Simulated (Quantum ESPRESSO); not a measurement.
# Angle-resolved view of bilayer GeS, part 9 of 10

Wanted: the bands by layer, the work function or ionisation potential, and valence spectra of bilayer GeS.

Quantum ESPRESSO 7.5; DFT, PBEsol, plane waves, ultrasoft GBRV pseudopotentials, scalar-relativistic (the session's first sound run).

So far. Step 2 (The crystal that the slab is cut from: self-consistent …): At this level the gap is 1.05 eV on the k-mesh of the self-consistent run, which can miss the band edges.

**10. With spin–orbit coupling: self-consistent run**

This step: DFT, PBEsol, plane waves, norm-conserving PseudoDojo pseudopotentials, with spin-orbit coupling (Quantum ESPRESSO 7.5).

Spin–orbit coupling splits and shifts levels of heavy atoms, so the bands are solved again with spinors.

scf.in

```
&control
  calculation = 'scf'
  prefix = 'pes'
  outdir = './tmp'
  pseudo_dir = './pp'
  tprnfor = .true.
/
&system
  ibrav = 0
  nat = 8
  ntyp = 2
  ecutwfc = 78.0
  ecutrho = 312.0
  occupations = 'smearing'
  nbnd = 102
  smearing = 'fd'
  degauss = 0.00147
  noncolin = .true.
  lspinorb = .true.
/
&electrons
  conv_thr = 4.8e-08
  mixing_beta = 0.3
  electron_maxstep = 120
  mixing_mode = 'local-TF'
/
ATOMIC_SPECIES
Ge 72.6300 Ge.upf
S 32.0600 S.upf
CELL_PARAMETERS angstrom
 3.645999740 0.000000000 0.000000000
 0.000000000 4.298998300 0.000000000
 0.000000000 0.000000000 22.921539940
ATOMIC_POSITIONS crystal
Ge 0.750000000 0.879768170 0.666111500
S 0.250000000 0.502396450 0.656122480
S 0.750000000 0.002701930 0.564058010
Ge 0.250000000 0.377970730 0.553094230
Ge 0.750000000 0.622029270 0.446905770
S 0.250000000 0.997298070 0.435941990
S 0.750000000 0.497603550 0.343877520
Ge 0.250000000 0.120231830 0.333888500
K_POINTS automatic
8 6 1 0 0 0
```

On the command line:

```
OMP_NUM_THREADS=1 mpirun -n 4 pw.x -nk 4 -in scf.in > scf.out
```

The program printed:

```text
[banner, memory and clock lines left out]
Program PWSCF v.7.5 starts

          URL

     Message from routine setup:
     using ibrav=0 with symmetry is DISCOURAGED, use correct ibrav instead

     G-vector sticks info

     bravais-lattice index     =            0
     lattice parameter (alat)  =       6.8899  a.u.
     unit-cell volume          =    2424.5118 (a.u.)^3
     number of atoms/cell      =            8
     number of atomic types    =            2
     number of electrons       =        80.00
     number of Kohn-Sham states=          102
     kinetic-energy cutoff     =      78.0000  Ry
     charge density cutoff     =     312.0000  Ry
     scf convergence threshold =      4.8E-08
     mixing beta               =       0.3000
     number of iterations used =            8  local-TF  mixing
     Exchange-correlation= PBESOL
                           (   1   4  10   8   0   0   0)
     Non magnetic calculation with spin-orbit

     celldm(1)=   6.889941  celldm(2)=   0.000000  celldm(3)=   0.000000
     celldm(4)=   0.000000  celldm(5)=   0.000000  celldm(6)=   0.000000

     crystal axes: (cart. coord. in units of alat)
               a(1) = (   1.000000   0.000000   0.000000 )
               a(2) = (   0.000000   1.179100   0.000000 )
               a(3) = (   0.000000   0.000000   6.286764 )

     reciprocal axes: (cart. coord. in units 2 pi/alat)
               b(1) = (  1.000000  0.000000  0.000000 )
               b(2) = (  0.000000  0.848104  0.000000 )
               b(3) = (  0.000000  0.000000  0.159064 )

     PseudoPot. # 1 for Ge read from file:
     ./pp/Ge.upf
     Pseudo is Norm-conserving + core correction, Zval = 14.0
     Generated using ONCVPSP code by D. R. Hamann
     Using radial grid of 1560 points, 10 beta functions with:
                l(1) =   0
                l(2) =   0
                l(3) =   1
                l(4) =   1
                l(5) =   1
                l(6) =   1
                l(7) =   2
                l(8) =   2
                l(9) =   2
               l(10) =   2

     PseudoPot. # 2 for S  read from file:
     ./pp/S.upf
     Pseudo is Norm-conserving + core correction, Zval =  6.0
     Generated using ONCVPSP code by D. R. Hamann
     Using radial grid of 1146 points, 10 beta functions with:
                l(1) =   0
                l(2) =   0
                l(3) =   1
                l(4) =   1
                l(5) =   1
                l(6) =   1
                l(7) =   2
                l(8) =   2
                l(9) =   2
               l(10) =   2

     atomic species   valence    mass     pseudopotential
     Ge               14.00    72.63000     Ge( 1.00)
     S                 6.00    32.06000     S ( 1.00)

      4 Sym. Ops., with inversion, found ( 2 have fractional translation)

   Cartesian axes

     site n.     atom                  positions (alat units)
         1        Ge     tau(   1) = (   0.7500000   1.0373347   4.1876858  )
         2        S      tau(   2) = (   0.2500000   0.5923757   4.1248872  )
         3        S      tau(   3) = (   0.7500000   0.0031858   3.5460996  )
         4        Ge     tau(   4) = (   0.2500000   0.4456653   3.4771729  )
         5        Ge     tau(   5) = (   0.7500000   0.7334347   2.8095911  )
         6        S      tau(   6) = (   0.2500000   1.1759142   2.7406644  )
         7        S      tau(   7) = (   0.7500000   0.5867243   2.1618768  )
         8        Ge     tau(   8) = (   0.2500000   0.1417654   2.0990782  )

     number of k points=    20  Fermi-Dirac smearing, width (Ry)=  0.0015
                       cart. coord. in units 2pi/alat
        k(    1) = (   0.0000000   0.0000000   0.0000000), wk =   0.0208333
        k(    2) = (   0.0000000   0.1413507   0.0000000), wk =   0.0416667
        k(    3) = (   0.0000000   0.2827015   0.0000000), wk =   0.0416667
        k(    4) = (   0.0000000  -0.4240522   0.0000000), wk =   0.0208333
        k(    5) = (   0.1250000   0.0000000   0.0000000), wk =   0.0416667
        k(    6) = (   0.1250000   0.1413507   0.0000000), wk =   0.0833333
        k(    7) = (   0.1250000   0.2827015   0.0000000), wk =   0.0833333
        k(    8) = (   0.1250000  -0.4240522   0.0000000), wk =   0.0416667
        k(    9) = (   0.2500000   0.0000000   0.0000000), wk =   0.0416667
        k(   10) = (   0.2500000   0.1413507   0.0000000), wk =   0.0833333
        k(   11) = (   0.2500000   0.2827015   0.0000000), wk =   0.0833333
        k(   12) = (   0.2500000  -0.4240522   0.0000000), wk =   0.0416667
        k(   13) = (   0.3750000   0.0000000   0.0000000), wk =   0.0416667
        k(   14) = (   0.3750000   0.1413507   0.0000000), wk =   0.0833333
        k(   15) = (   0.3750000   0.2827015   0.0000000), wk =   0.0833333
        k(   16) = (   0.3750000  -0.4240522   0.0000000), wk =   0.0416667
        k(   17) = (  -0.5000000   0.0000000   0.0000000), wk =   0.0208333
        k(   18) = (  -0.5000000   0.1413507   0.0000000), wk =   0.0416667
        k(   19) = (  -0.5000000   0.2827015   0.0000000), wk =   0.0416667
        k(   20) = (  -0.5000000  -0.4240522   0.0000000), wk =   0.0208333

     Dense  grid:   225537 G-vectors     FFT dimensions: (  40,  45, 243)

     Initial potential from superposition of free atoms

     starting charge      79.9968, renormalised to      80.0000

     negative rho (up, down):  1.605E-05 0.000E+00
     Starting wfcs are  104 randomized atomic wfcs

     per-process dynamical memory:   856.7 Mb

     Self-consistent Calculation

     iteration #  1     ecut=    78.00 Ry     beta= 0.30
     Davidson diagonalization with overlap
     ethr =  1.00E-02,  avg # of iterations =  3.5

     Threshold (ethr) on eigenvalues was too large:
     Diagonalizing with lowered threshold

     Davidson diagonalization with overlap
     ethr =  2.70E-04,  avg # of iterations =  5.6

     total energy              =    -801.80239445 Ry
     estimated scf accuracy    <       0.21031413 Ry

     iteration #  2     ecut=    78.00 Ry     beta= 0.30
     Davidson diagonalization with overlap
     ethr =  2.63E-04,  avg # of iterations =  1.0

     negative rho (up, down):  1.799E-06 0.000E+00

     total energy              =    -801.76010106 Ry
     estimated scf accuracy    <       0.11284481 Ry

     iteration #  3     ecut=    78.00 Ry     beta= 0.30
     Davidson diagonalization with overlap
     ethr =  1.41E-04,  avg # of iterations =  2.7

     total energy              =    -801.77739584 Ry
     estimated scf accuracy    <       0.00766878 Ry

     iteration #  4     ecut=    78.00 Ry     beta= 0.30
[...]
iteration #  9     ecut=    78.00 Ry     beta= 0.30
     Davidson diagonalization with overlap
     ethr =  2.31E-07,  avg # of iterations =  3.1

     negative rho (up, down):  1.579E-04 0.000E+00

     total energy              =    -801.77716244 Ry
     estimated scf accuracy    <       0.00015271 Ry

     iteration # 10     ecut=    78.00 Ry     beta= 0.30
     Davidson diagonalization with overlap
     ethr =  1.91E-07,  avg # of iterations =  4.9

     negative rho (up, down):  3.525E-04 0.000E+00

     total energy              =    -801.77719989 Ry
     estimated scf accuracy    <       0.00002038 Ry

     iteration # 11     ecut=    78.00 Ry     beta= 0.30
     Davidson diagonalization with overlap
     ethr =  2.55E-08,  avg # of iterations =  4.4

     negative rho (up, down):  3.563E-07 0.000E+00

     total energy              =    -801.77719534 Ry
     estimated scf accuracy    <       0.00001600 Ry

     iteration # 12     ecut=    78.00 Ry     beta= 0.30
     Davidson diagonalization with overlap
     ethr =  2.00E-08,  avg # of iterations =  4.0

     negative rho (up, down):  7.453E-05 0.000E+00

     total energy              =    -801.77720130 Ry
     estimated scf accuracy    <       0.00000460 Ry

     iteration # 13     ecut=    78.00 Ry     beta= 0.30
     Davidson diagonalization with overlap
     ethr =  5.75E-09,  avg # of iterations =  2.5

     negative rho (up, down):  1.680E-05 0.000E+00

     total energy              =    -801.77720216 Ry
     estimated scf accuracy    <       0.00000018 Ry

     iteration # 14     ecut=    78.00 Ry     beta= 0.30
     Davidson diagonalization with overlap
     ethr =  2.24E-10,  avg # of iterations =  5.3

     End of self-consistent calculation

          k = 0.0000 0.0000 0.0000 ( 28209 PWs)   bands (ev):

   -23.7430 -23.7430 -23.7422 -23.7422 -23.6963 -23.6963 -23.6911 -23.6911
   -23.6631 -23.6631 -23.6631 -23.6631 -23.6116 -23.6116 -23.6116 -23.6116
   -23.1698 -23.1698 -23.1681 -23.1681 -23.1313 -23.1313 -23.1241 -23.1241
   -23.1068 -23.1068 -23.1013 -23.1013 -23.0894 -23.0894 -23.0893 -23.0893
   -23.0468 -23.0468 -23.0468 -23.0468 -23.0215 -23.0215 -23.0215 -23.0215
   -13.6245 -13.6245 -13.3214 -13.3214 -11.8039 -11.8039 -11.3862 -11.3862
    -7.0109  -7.0109  -6.5812  -6.5812  -4.2964  -4.2964  -4.1419  -4.1419
    -3.9560  -3.9560  -3.3565  -3.3565  -2.8123  -2.8123  -2.4621  -2.4621
    -2.4089  -2.4089  -2.1520  -2.1520  -1.0737  -1.0737  -0.9806  -0.9806
    -0.6661  -0.6661  -0.5860  -0.5860   0.3892   0.3892   0.9193   0.9193
     2.4770   2.4770   3.4526   3.4526   3.6361   3.6361   3.7932   3.7932
     4.3405   4.3405   4.5220   4.5220   5.0078   5.0078   5.5286   5.5286
     5.6606   5.6606   5.7264   5.7264   6.6437   6.6437

          k = 0.0000 0.1414 0.0000 ( 28245 PWs)   bands (ev):

   -23.7430 -23.7430 -23.7422 -23.7422 -23.6962 -23.6962 -23.6910 -23.6910
   -23.6632 -23.6632 -23.6630 -23.6630 -23.6115 -23.6115 -23.6115 -23.6115
   -23.1699 -23.1699 -23.1680 -23.1680 -23.1312 -23.1312 -23.1237 -23.1237
   -23.1066 -23.1066 -23.1014 -23.1014 -23.0894 -23.0894 -23.0894 -23.0894
[...]
5.7782   5.7782   5.9983   5.9983   6.1357   6.1357

          k = 0.0000 0.2827 0.0000 ( 28255 PWs)   bands (ev):

[...]
4.9791   4.9791   5.5046   5.5047   5.6559   5.6559

          k = 0.0000-0.4241 0.0000 ( 28194 PWs)   bands (ev):

[...]
4.5347   4.5347   5.0276   5.0276   5.4367   5.4367

          k = 0.1250 0.0000 0.0000 ( 28235 PWs)   bands (ev):

[...]
5.8332   5.8332   5.8907   5.8907   6.2562   6.2562

          k = 0.1250 0.1414 0.0000 ( 28201 PWs)   bands (ev):

[...]
5.5766   5.5766   5.8755   5.8755   6.0105   6.0106

          k = 0.1250 0.2827 0.0000 ( 28242 PWs)   bands (ev):

[...]
5.3815   5.3815   5.4979   5.4979   5.8444   5.8444

          k = 0.1250-0.4241 0.0000 ( 28222 PWs)   bands (ev):

[...]
5.1991   5.1991   5.4477   5.4477   5.6113   5.6113

          k = 0.2500 0.0000 0.0000 ( 28207 PWs)   bands (ev):

[...]
5.5569   5.5569   6.0179   6.0179   6.1371   6.1372

          k = 0.2500 0.1414 0.0000 ( 28215 PWs)   bands (ev):

[...]
5.5965   5.5965   6.0946   6.0946   6.4783   6.4792

          k = 0.2500 0.2827 0.0000 ( 28190 PWs)   bands (ev):

[...]
5.7256   5.7256   6.1434   6.1435   6.7844   6.7850

          k = 0.2500-0.4241 0.0000 ( 28182 PWs)   bands (ev):

[...]
6.0617   6.0617   6.1751   6.1751   6.3594   6.3594

          k = 0.3750 0.0000 0.0000 ( 28254 PWs)   bands (ev):

[...]
4.6755   4.6755   4.8187   4.8187   5.6735   5.6735

          k = 0.3750 0.1414 0.0000 ( 28239 PWs)   bands (ev):

[...]
5.2685   5.2685   5.5357   5.5357   6.0036   6.0036

          k = 0.3750 0.2827 0.0000 ( 28146 PWs)   bands (ev):

[...]
6.0153   6.0153   6.4769   6.4769   6.8040   6.8040

          k = 0.3750-0.4241 0.0000 ( 28128 PWs)   bands (ev):

[...]
6.8226   6.8226   7.1481   7.1481   7.5836   7.5839

          k =-0.5000 0.0000 0.0000 ( 28260 PWs)   bands (ev):

[...]
4.5588   4.5588   4.5588   4.5588   5.6448   5.6448

          k =-0.5000 0.1414 0.0000 ( 28224 PWs)   bands (ev):

[...]
4.9915   4.9915   5.0626   5.0626   5.6027   5.6027

          k =-0.5000 0.2827 0.0000 ( 28162 PWs)   bands (ev):

[...]
6.3973   6.3973   6.4152   6.4153   7.1511   7.1514

          k =-0.5000-0.4241 0.0000 ( 28100 PWs)   bands (ev):

[...]
-23.0479 -23.0479 -23.0479 -23.0479 -23.0200 -23.0200 -23.0200 -23.0200
   -11.6766 -11.6766 -11.6766 -11.6766 -11.4768 -11.4768 -11.4768 -11.4768
    -7.0634  -7.0634  -7.0634  -7.0634  -6.8920  -6.8920  -6.8920  -6.8920
    -4.1051  -4.1051  -4.1051  -4.1051  -3.7267  -3.7267  -3.7267  -3.7267
    -3.0892  -3.0892  -3.0892  -3.0892  -2.8088  -2.8088  -2.8088  -2.8088
    -0.7615  -0.7615  -0.7615  -0.7615  -0.2960  -0.2960  -0.2960  -0.2960
     4.2226   4.2226   4.2226   4.2226   4.3160   4.3160   4.3160   4.3160
     5.7413   5.7413   5.7413   5.7413   5.8448   5.8448   5.8448   5.8448
     6.9508   6.9508   6.9509   6.9509   8.0734   8.0734

     the Fermi energy is     1.7294 ev

!    total energy              =    -801.77720211 Ry
     estimated scf accuracy    <       0.00000004 Ry
     smearing contrib. (-TS)   =      -0.00000000 Ry
     internal energy E=F+TS    =    -801.77720211 Ry

     The total energy is F=E-TS. E is the sum of the following terms:
     one-electron contribution =   -3752.03797950 Ry
     hartree contribution      =    1904.63720188 Ry
     xc contribution           =    -197.60929038 Ry
     ewald contribution        =    1243.23286588 Ry

     convergence has been achieved in  14 iterations

     Forces acting on atoms (cartesian axes, Ry/au):

     atom    1 type  1   force =     0.00000000    0.00092320    0.00113807
     atom    2 type  2   force =     0.00000000    0.00031995    0.00217830
     atom    3 type  2   force =     0.00000000   -0.00189822    0.00086554
     atom    4 type  1   force =     0.00000000    0.00094636   -0.00200028
     atom    5 type  1   force =     0.00000000   -0.00094636    0.00200028
     atom    6 type  2   force =     0.00000000    0.00189822   -0.00086554
     atom    7 type  2   force =     0.00000000   -0.00031995   -0.00217830
     atom    8 type  1   force =     0.00000000   -0.00092320   -0.00113807

     Total force =     0.005700     Total SCF correction =     0.001003
     SCF correction compared to forces is large: reduce conv_thr to get better values

     XML data file, charge density, pseudopotentials, collected wavefunctions

                                        0.00s GPU  (     446 calls)
```

Run time: 21 min. Hardware: 4 MPI ranks of Intel Xeon Platinum 8488C (Sapphire Rapids), shared host; 85 min of CPU time.

This step gave:

| Item | Value |
| --- | --- |
| free energy | -10908.7346 eV |
| Fermi energy | 1.729 eV |
| gap on the k-mesh | 1.401 eV |

**11. With spin–orbit coupling: planar potential**

pp.x writes the bare plus Hartree potential and average.x takes its planar mean, whose flat part in the vacuum is the vacuum level.

pp.in

```
&inputpp
  prefix = 'pes'
  outdir = './tmp'
  filplot = 'v.dat'
  plot_num = 11
/
```

average.in

```
1
v.dat
1.0
400
3
3.779
```

On the command line:

```
OMP_NUM_THREADS=1 pp.x -in pp.in > pp.out
OMP_NUM_THREADS=1 average.x < average.in > average.out
```

The program printed:

```text
[banner, memory and clock lines left out]
Program POST-PROC v.7.5 starts

          URL

     ./tmp/pes.save/

     IMPORTANT: XC functional enforced from input :
     Exchange-correlation= PBESOL
                           (   1   4  10   8   0   0   0)
     Any further DFT definition will be discarded
     Please, verify this is what you really want

     G-vector sticks info

     Calling punch_plot, plot_num =  11
     Writing data to file  v.dat
     Message from routine chdens:
     namelist plot not found or invalid, exiting
```

Run time: 3.9 s. Hardware: 1 MPI rank.

This step gave:

- ionisation potential, upper face: 4.976 eV
- upper vacuum level less the lowest empty level (Kohn–Sham affinity): 3.575 eV
- ionisation potential, lower face: 4.976 eV

The planar mean, electrostatic potential oscillates, so the rows of the table below give means over windows of 1 Å about each position, cut where the curve ends. Its maxima inside the range that stand out by 2 % of the span (Å: eV): 8.9: 1.71, 11.5: 2.71, 14.0: 1.71. Its minima: 7.9: -13.1, 10.1: -13.1, 12.8: -13.1, 15.1: -13.1.

From the valence-band maximum. Planar mean, electrostatic potential against z; means over each step:

```
z (Å)  planar mean, electrostatic potential (eV)
    0                                       4.98
    1                                       4.98
    2                                       4.98
    3                                       4.98
    4                                       4.97
    5                                       4.95
    6                                       4.53
    7                                      -1.54
    8                                      -9.61
    9                                      0.114
   10                                      -10.3
   11                                     -0.602
   12                                      -1.46
   13                                      -9.91
   14                                      0.180
   15                                      -10.1
   16                                     -0.549
   17                                       4.62
   18                                       4.96
   19                                       4.97
   20                                       4.98
   21                                       4.98
   22                                       4.98
```

(Continued in part 10 of 10.)

[Logs are printed without paths, hosts, clocks, repeated set-up lines and the standing remarks that a program may print on its own settings, such as how far it seeks lower states.]

[Hosts, paths, dates, database ids (printed as entryN), source tags and the programs' standing remarks are cut or masked in the printed files.]

[Maps of the electrostatic potential energy from the unnamed code leave out the sawtooth potential of an applied field or a dipole correction, so their vacuum need not be flat; work functions include it.]
